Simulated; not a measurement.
## InPd (Pm-3m): vibrational entropy S against temperature, fitted and tested on a withheld row

System: InPd (Pm-3m), 1 In and 1 Pd in the cell. Cell as run: a = 3.247, b = 3.247, c = 3.247 Å, angles 90.0, 90.0, 90.0°, 2 atoms. From the study “Lattice dynamics of InPd (Pm-3m)”.

Method: DFT PBEsol, scalar-relativistic, plane waves, PAW; PAW set soft_1. Settings shared by all rows: cutoff 420 eV, 16×16×16 k-mesh, 4×4×4 q-mesh, Methfessel-Paxton occupations, smearing width 0.2 eV, PAW set soft 1. The program's warnings: eigensolver not converged. The phonon runs are without spin polarisation, although the cell has an odd electron count. A phonon run warned that its eigensolver left some bands unconverged in a pass. These are harmonic frequencies at zero temperature: anharmonic shifts, linewidths and thermal expansion are left out.

Harmonic thermodynamic functions per atom, from the density of states. Interpolated from a 4×4×4 q mesh.

The table, with one value held back:

| temperature (K) | vibrational entropy S (J/mol-atom/K) |
| --- | --- |
| 0 | 0.00 |
| 50 | 7.66 |
| 100 | 19.32 |
| 200 | 34.74 |
| 300 | 44.48 |
| 400 | 51.52 |
| 500 | ? |
| 600 | 61.54 |
| 700 | 65.36 |
| 800 | 68.68 |
| 900 | 71.61 |
| 1000 | 74.23 |

**Question.** What vibrational entropy S should the row at temperature = 500 K hold? Fit a suitable law to the other rows.

**Law.** At high temperature the harmonic entropy is S = 3R [ln(T/θ₀) + 1] + b/T², with kθ₀ the geometric mean of ħω, so S − 3R ln T is a straight line in 1/T² (3R = 24.943 J/(mol K), T in K). Only rows from 300 K up are used. In symbols, S − 3R ln T = c0 + c1 (10⁴/T²), with vibrational entropy S in J/mol-atom/K.

**Fit.** Least squares on 7 rows: the means are 0.0371096 for 10⁴/T² and -97.9973 for S − 3R ln T; the sums about the means are Sxx = 0.00829651 and Sxy = 0.0230305. So c1 = Sxy/Sxx = 2.7759 and c0 = -97.9973 − c1 × 0.0371096 = -98.1003.

| temperature (K) | 10⁴/T² | S − 3R ln T | computed | fit | computed − fit |
| --- | --- | --- | --- | --- | --- |
| 300 | 0.11111 | -97.7917 | 44.48 | 44.480 | 0.000 |
| 400 | 0.0625 | -97.9275 | 51.52 | 51.521 | -0.001 |
| 600 | 0.027778 | -98.0212 | 61.54 | 61.538 | 0.002 |
| 700 | 0.020408 | -98.0462 | 65.36 | 65.363 | -0.003 |
| 800 | 0.015625 | -98.0569 | 68.68 | 68.680 | 0.000 |
| 900 | 0.012346 | -98.0649 | 71.61 | 71.609 | 0.001 |
| 1000 | 0.01 | -98.0729 | 74.23 | 74.230 | 0.000 |

The intercept is 3R (1 − ln θ₀), so θ₀ = exp(1 − c0/3R) = 139 K, or 96.5 cm⁻¹.

**Prediction.** At temperature = 500 K, 10⁴/T² = 0.04, the fit gives S − 3R ln T = -97.9893, so the law predicts 57.024 J/mol-atom/K. The computed value is 57.03 J/mol-atom/K, within one unit of its last digit of the prediction. The row lies between fitted rows, so this is an interpolation.

Measured cost: 11 min on 4 threads of Arm Neoverse V1, shared host (DFPT phonons, PBEsol, InPd, 2 atoms, k-mesh 16×16×16, cutoff 420 eV, q-mesh 4×4×4).

[Hosts, paths, dates, database ids (printed as entryN), source tags and the programs' standing remarks are cut or masked in the printed files.]
